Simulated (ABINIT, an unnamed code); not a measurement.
# A GW chain in ABINIT: BaMg2Sb2 (P-3m1)

Wanted: ground state, empty states, screening and self-energy for BaMg2Sb2 (P-3m1).

Calculated with ABINIT 10.8.3; LDA and many-body steps on it, plane waves.

Report form: the programs' logs are mostly left out.

## (1) Set-up

The structure is trigonal, space group P-3m1 (No. 164). The conventional cell has a = 4.770 Å, b = 4.770 Å, c = 8.100 Å, α = 90.00°, β = 90.00°, γ = 120.00°. Ba has 6 Sb at 3.51 Å nearest. Nearest to Mg lie 4 Sb at 2.89 Å. Nearest to Sb lie 4 Mg at 2.89 Å and 3 Ba at 3.51 Å. Farther neighbours are not listed.

The cell and positions come from the Crystallography Open Database and are kept as given unless a step says otherwise. Spin-orbit coupling is left out unless a step names it.

## (2) Ground state

This step: ABINIT 10.8.3; DFT, LDA, plane waves, norm-conserving pseudopotentials.

The ground-state density comes first.

The input, run.abi:

```
acell 3*1.0 Angstrom
rprim 
  4.770000000028 -0.000000000006 0.000000000000
  -2.385000000008 4.130941176079 0.000000000000
  0.000000000000 0.000000000000 8.100000000000
ntypat 3
znucl 56 12 51
natom 5
typat 1 2 2 3 3
xred 
  0.000000000000 0.000000000000 0.000000000000
  0.333333333333 0.666666666667 0.624700000000
  0.666666666667 0.333333333333 0.375300000000
  0.333333333333 0.666666666667 0.268000000000
  0.666666666667 0.333333333333 0.732000000000
pp_dirpath "pseudos"
pseudos "Ba.upf, Mg.upf, Sb.upf"
ecut 40
ngkpt 6 6 4
nshiftk 1
shiftk 0 0 0
kptopt 1
chksymbreak 0
nband 44
occopt 1
tolvrs 1e-10
nstep 60
prtwf 0
optforces 0
optstress 0
indata_prefix "in"
outdata_prefix "out"
tmpdata_prefix "tmp"
```

Run with:

```
> OMP_NUM_THREADS=1 mpirun -n 4 abinit run.abi > log
```

Wall time 3.4 min (4 MPI ranks of Intel Xeon Platinum 8375C at 2.90GHz (Ice Lake), shared host); peak memory 0.74 GiB.

Numbers from this step:

| Quantity | Value |
| --- | --- |
| total energy | -17755.0515 eV |
| gap | 0.7837 eV |
| k of the valence top | 0, 0, 0 |
| k of the conduction bottom | 0.5, 0, 0 |
| least direct gap | 1.421 eV |

The gap is indirect, with the least direct gap 0.64 eV higher.

## (3) Bands along the symmetry lines

Levels along a band path, at the cheap level, show where the edges lie and whether the meshes to come will hold them.

The input, run.abi:

```
acell 3*1.0 Angstrom
rprim 
  4.770000000028 -0.000000000006 0.000000000000
  -2.385000000008 4.130941176079 0.000000000000
  0.000000000000 0.000000000000 8.100000000000
ntypat 3
znucl 56 12 51
natom 5
typat 1 2 2 3 3
xred 
  0.000000000000 0.000000000000 0.000000000000
  0.333333333333 0.666666666667 0.624700000000
  0.666666666667 0.333333333333 0.375300000000
  0.333333333333 0.666666666667 0.268000000000
  0.666666666667 0.333333333333 0.732000000000
pp_dirpath "pseudos"
pseudos "Ba.upf, Mg.upf, Sb.upf"
ecut 40
iscf -2
irdden 1
kptopt 0
nkpt 75
kpt 
  0.00000000 0.00000000 0.00000000
  0.06250000 0.00000000 0.00000000
  0.12500000 0.00000000 0.00000000
  0.18750000 0.00000000 0.00000000
  0.25000000 0.00000000 0.00000000
  0.31250000 0.00000000 0.00000000
  0.37500000 0.00000000 0.00000000
  0.43750000 0.00000000 0.00000000
  0.50000000 0.00000000 0.00000000
  0.47916667 0.04166667 0.00000000
  0.45833333 0.08333333 0.00000000
  0.43750000 0.12500000 0.00000000
  0.41666666 0.16666666 0.00000000
  0.39583333 0.20833333 0.00000000
  0.37500000 0.25000000 0.00000000
  0.35416666 0.29166666 0.00000000
  0.33333333 0.33333333 0.00000000
  0.29166666 0.29166666 0.00000000
  0.25000000 0.25000000 0.00000000
  0.20833333 0.20833333 0.00000000
  0.16666666 0.16666666 0.00000000
  0.12500000 0.12500000 0.00000000
  0.08333333 0.08333333 0.00000000
  0.04166667 0.04166667 0.00000000
  0.00000000 0.00000000 0.00000000
  0.00000000 0.00000000 0.06250000
  0.00000000 0.00000000 0.12500000
  0.00000000 0.00000000 0.18750000
  0.00000000 0.00000000 0.25000000
  0.00000000 0.00000000 0.31250000
  0.00000000 0.00000000 0.37500000
  0.00000000 0.00000000 0.43750000
  0.00000000 0.00000000 0.50000000
  0.06250000 0.00000000 0.50000000
  0.12500000 0.00000000 0.50000000
  0.18750000 0.00000000 0.50000000
  0.25000000 0.00000000 0.50000000
  0.31250000 0.00000000 0.50000000
  0.37500000 0.00000000 0.50000000
  0.43750000 0.00000000 0.50000000
  0.50000000 0.00000000 0.50000000
  0.47916667 0.04166667 0.50000000
  0.45833333 0.08333333 0.50000000
  0.43750000 0.12500000 0.50000000
  0.41666666 0.16666666 0.50000000
  0.39583333 0.20833333 0.50000000
  0.37500000 0.25000000 0.50000000
  0.35416666 0.29166666 0.50000000
  0.33333333 0.33333333 0.50000000
  0.29166666 0.29166666 0.50000000
  0.25000000 0.25000000 0.50000000
  0.20833333 0.20833333 0.50000000
  0.16666666 0.16666666 0.50000000
  0.12500000 0.12500000 0.50000000
  0.08333333 0.08333333 0.50000000
  0.04166667 0.04166667 0.50000000
  0.00000000 0.00000000 0.50000000
  0.50000000 0.00000000 0.50000000
  0.50000000 0.00000000 0.43750000
  0.50000000 0.00000000 0.37500000
  0.50000000 0.00000000 0.31250000
  0.50000000 0.00000000 0.25000000
  0.50000000 0.00000000 0.18750000
  0.50000000 0.00000000 0.12500000
  0.50000000 0.00000000 0.06250000
  0.50000000 0.00000000 0.00000000
  0.33333333 0.33333333 0.50000000
  0.33333333 0.33333333 0.43750000
  0.33333333 0.33333333 0.37500000
  0.33333333 0.33333333 0.31250000
  0.33333333 0.33333333 0.25000000
  0.33333333 0.33333333 0.18750000
  0.33333333 0.33333333 0.12500000
  0.33333333 0.33333333 0.06250000
  0.33333333 0.33333333 0.00000000
istwfk *1
nband 45
nbdbuf 2
tolwfr 1e-08
nstep 40
prtwf 0
prtvol 0
indata_prefix "in"
outdata_prefix "out"
tmpdata_prefix "tmp"
```

Wall time 4.7 min (4 MPI ranks); peak memory 1.1 GiB.

This step gave:

```yaml
gap: 0.7837 eV
k_of_the_valence_top: 0, 0, 0
k_of_the_conduction_bottom: 0.5, 0, 0
least_direct_gap: 1.421 eV
```

The gap is 0.784 eV, as in the run before at this level.

Electronic bands along the path, in eV, zero at the top of the highest filled band:

```tsv
point	band 35	band 36	band 37	band 38	band 39	band 40	band 41	band 42
Γ	-0.99	-0.04	0.00	0.00	1.42	1.46	2.08	2.64
halfway	-1.78	-1.16	-0.70	-0.62	1.34	2.25	3.18	3.18
M	-1.55	-1.55	-1.32	-1.04	0.78	2.69	3.00	3.80
halfway	-2.13	-1.50	-1.37	-1.11	1.74	2.82	3.12	3.46
K	-2.77	-1.31	-1.31	-1.25	2.65	3.03	3.03	3.25
halfway	-2.12	-1.42	-1.10	-0.47	1.89	2.14	2.88	3.31
Γ	-0.99	-0.04	0.00	0.00	1.42	1.46	2.08	2.64
halfway	-0.88	-0.88	-0.21	-0.21	1.38	2.14	2.53	2.53
A	-0.65	-0.65	-0.53	-0.53	1.35	2.29	2.43	2.43
halfway	-1.26	-1.25	-1.04	-0.48	1.50	2.46	2.65	2.99
L	-1.79	-1.64	-0.59	-0.55	1.01	1.71	2.50	2.94
halfway	-2.00	-1.72	-1.25	-0.86	1.44	2.31	2.74	3.38
H	-2.31	-1.98	-1.29	-1.29	2.04	2.04	3.59	3.67
halfway	-1.42	-1.26	-1.07	-0.85	1.92	2.08	2.90	3.18
A	-0.65	-0.65	-0.53	-0.53	1.35	2.29	2.43	2.43
jump to L	-1.79	-1.64	-0.59	-0.55	1.01	1.71	2.50	2.94
halfway	-1.67	-1.53	-1.07	-0.75	0.88	2.27	2.66	3.34
M	-1.55	-1.55	-1.32	-1.04	0.78	2.69	3.00	3.80
jump to H	-2.31	-1.98	-1.29	-1.29	2.04	2.04	3.59	3.67
halfway	-2.62	-1.55	-1.30	-1.30	2.35	2.35	3.03	3.75
K	-2.77	-1.31	-1.31	-1.25	2.65	3.03	3.03	3.25
```

## (4) Empty states on the mesh, 3×3×1 mesh, 126 bands

The sums over transitions need many empty states on a uniform mesh; this step solves for them.

The input, run.abi:

```
acell 3*1.0 Angstrom
rprim 
  4.770000000028 -0.000000000006 0.000000000000
  -2.385000000008 4.130941176079 0.000000000000
  0.000000000000 0.000000000000 8.100000000000
ntypat 3
znucl 56 12 51
natom 5
typat 1 2 2 3 3
xred 
  0.000000000000 0.000000000000 0.000000000000
  0.333333333333 0.666666666667 0.624700000000
  0.666666666667 0.333333333333 0.375300000000
  0.333333333333 0.666666666667 0.268000000000
  0.666666666667 0.333333333333 0.732000000000
pp_dirpath "pseudos"
pseudos "Ba.upf, Mg.upf, Sb.upf"
ecut 40
ngkpt 3 3 1
nshiftk 1
shiftk 0 0 0
kptopt 1
chksymbreak 0
iscf -2
irdden 1
istwfk *1
nband 126
nbdbuf 10
tolwfr 1e-09
nstep 60
prtvol 0
indata_prefix "in"
outdata_prefix "out"
tmpdata_prefix "tmp"
```

Run with:

```
> OMP_NUM_THREADS=1 mpirun -n 3 abinit run.abi > log
```

Wall time 67 s (3 MPI ranks); peak memory 0.43 GiB.

This step gave:

```
gap                                                           : 1.039 eV
k of the valence top                                          : 0, 0, 0
k of the conduction bottom                                    : 0.3333, 0, 0
least direct gap                                              : 1.421 eV
k points computed                                             : 3
lowest point of the top converged band, above the valence top : 28.79 eV
```

On this mesh the gap is 1.039 eV. The earlier step found 0.784 eV, so this mesh misses an edge.

## (5) Screening, 3×3×1 mesh, 116 bands, screening to 98 eV

The RPA dielectric matrix is built and inverted for each q.

This step: RPA screening on LDA, plane waves, norm-conserving pseudopotentials.

Changes to run.abi since step 4:

```diff
@@ -23,10 +23,11 @@
 chksymbreak 0
-iscf -2
-irdden 1
 istwfk *1
-nband 126
-nbdbuf 10
-tolwfr 1e-09
-nstep 60
-prtvol 0
+occopt 1
+irdwfk 1
+optdriver 3
+nband 116
+ecuteps 3.6
+inclvkb 2
+awtr 1
+symchi 1
 indata_prefix "in"
```

Run with:

```
> OMP_NUM_THREADS=1 mpirun -n 4 abinit run.abi > log
```

It took 36 s on 4 MPI ranks; peak memory 1.3 GiB.

This step gave:

```
ε∞ with local fields, on this mesh, along the program's q direction : 18.58
the same without local fields                                       : 21.01
plasma frequency                                                    : 25.62 eV
plane waves in the screening matrix                                 : 337
```

Local fields lower ε∞ by 12 %. On a Γ-centred mesh this coarse the value itself is usually too large, while a short band sum pulls it down.

## (6) Self-energy, 3×3×1 mesh, 116 bands, screening to 98 eV

The self-energy is evaluated for the states that the input lists, and the levels follow from it, in one-shot runs by the linearised quasiparticle equation.

This step: G0W0 on LDA, plane waves, norm-conserving pseudopotentials.

Changes to run.abi since step 5:

```diff
@@ -26,8 +26,17 @@
 irdwfk 1
-optdriver 3
+optdriver 4
 nband 116
+gwcalctyp 0
+ecutsigx 40
+symsigma 1
+nkptgw 2
+kptgw 
+  0.0000000000 0.0000000000 0.0000000000
+  0.3333333333 0.0000000000 0.0000000000
+bdgw 
+  37 40
+  37 40
 ecuteps 3.6
-inclvkb 2
-awtr 1
-symchi 1
+irdscr 1
+ppmodel 1
 indata_prefix "in"
```

It took 12 s on 4 MPI ranks; peak memory 1.1 GiB; 48 s of CPU time.

This step gave:

| Quantity | Value |
| --- | --- |
| G0W0 gap on the points computed | 1.316 eV |
| starting gap on the mesh | 1.039 eV |
| k of the valence top | 0, 0, 0 |
| k of the conduction bottom | 0.3333, 0, 0 |
| Z at the valence top | 0.784 |
| Z at the conduction bottom | 0.793 |
| least direct G0W0 gap on the computed points | 1.929 eV |

The gap on the mesh goes from 1.04 eV to 1.32 eV, a correction of +0.28 eV. The start differs from the 0.78 eV found before because the two sample other k points.

Limits: finite bands, cutoff and mesh; no spin-orbit coupling; coarse k mesh. v1 is the top filled band, c1 the lowest empty one. The levels before and after the correction (eV, zero at the valence-band top of each column):

```tsv
	conduction bottom	valence top
Kohn-Sham	1.04	0.00
G0W0	1.32	0.00
```

```tsv
	level	energy (eV)
Kohn-Sham	Γ v2-v1	0.000
Kohn-Sham	Γ c1	1.421
Kohn-Sham	Γ c2	1.465
Kohn-Sham	(0.333 0 0) v2	-1.010
Kohn-Sham	(0.333 0 0) v1	-0.844
Kohn-Sham	(0.333 0 0) c1	1.039
Kohn-Sham	(0.333 0 0) c2	2.556
G0W0	Γ v2-v1	0.000
G0W0	Γ c1	2.017
G0W0	Γ c2	1.929
G0W0	(0.333 0 0) v2	-1.103
G0W0	(0.333 0 0) v1	-0.927
G0W0	(0.333 0 0) c1	1.316
G0W0	(0.333 0 0) c2	3.025
```

## (7) Where the time went

Times are wall times on the hardware named with each run, good to a factor of about two.

```tsv
step	time	share	memory (GiB)
ground state	3.4 min	34 %	0.74
bands along the symmetry lines	4.7 min	47 %	1.1
empty states on the mesh	67 s	11 %	0.43
screening	36 s	6 %	1.3
self-energy	12 s	2 %	1.1
```

## (8) Outcome

```yaml
lda_gap: 0.78 eV, indirect
g0w0_gap_on_the_mesh: 1.32 eV
g0w0_gap_over_the_zone_rigid_shift: 1.06 eV
gw_settings: 3×3×1 mesh, 116 bands, screening to 98 eV, Godby-Needs plasmon pole
known_limits: not at the basis limit; no spin-orbit coupling; coarse k mesh
```

In words: G0W0 moves the gap on the mesh from 1.04 eV to 1.32 eV (+0.28 eV), with Z of 0.78 and 0.79 at the edges. The mesh misses the band edges by 0.26 eV in all; a rigid shift gives 1.06 eV for the zone. Local fields lower the RPA ε∞ on this mesh from 21.01 to 18.58; a Γ-centred mesh this coarse tends to raise both, most where the direct gap is narrow, while a short band sum lowers them. Only 2 of the mesh's irreducible points were corrected, so a valley elsewhere could overtake. Bands and cutoff are finite, so the gap is not at the basis limit. The miss can reach some tenths of an eV and take either sign; the mesh is an error of its own. In the G0W0 run levels were corrected at 2 k points alone, so a gap called «on the mesh» is the least over those, and an edge elsewhere would be missed. A denser mesh or path gives a starting gap of 0.78 eV: the GW mesh misses a band edge, so its gaps are not the fundamental one. The 3×3×1 mesh is coarse for this cell, which bears on the long-range parts of exchange and screening. The many-body steps are scalar-relativistic: spin-orbit coupling is not in them.

[Paths, hosts, dates, memory and timing lines, banners, echoed tables and standing remarks are left out of the program output.]

[Logs are printed without paths, hosts, clocks, repeated set-up lines and the standing remarks that a program may print on its own settings, such as how far it seeks lower states.]

[Runs of the session that timed out or met a known fault of the program may be left out.]

[Hosts, paths, dates, database ids (printed as entryN), source tags and the programs' standing remarks are cut or masked in the printed files.]

[G0W0 gaps are taken among the corrected bands and points alone; a level outside them can change the order at an edge.]

[Where the unnamed code stands beside ABINIT at settings called matched, ABINIT's density can come from a denser mesh and the files from another edition; pairs whose starting gaps differed by over 0.03 eV were left out, so agreement reads better than it is.]
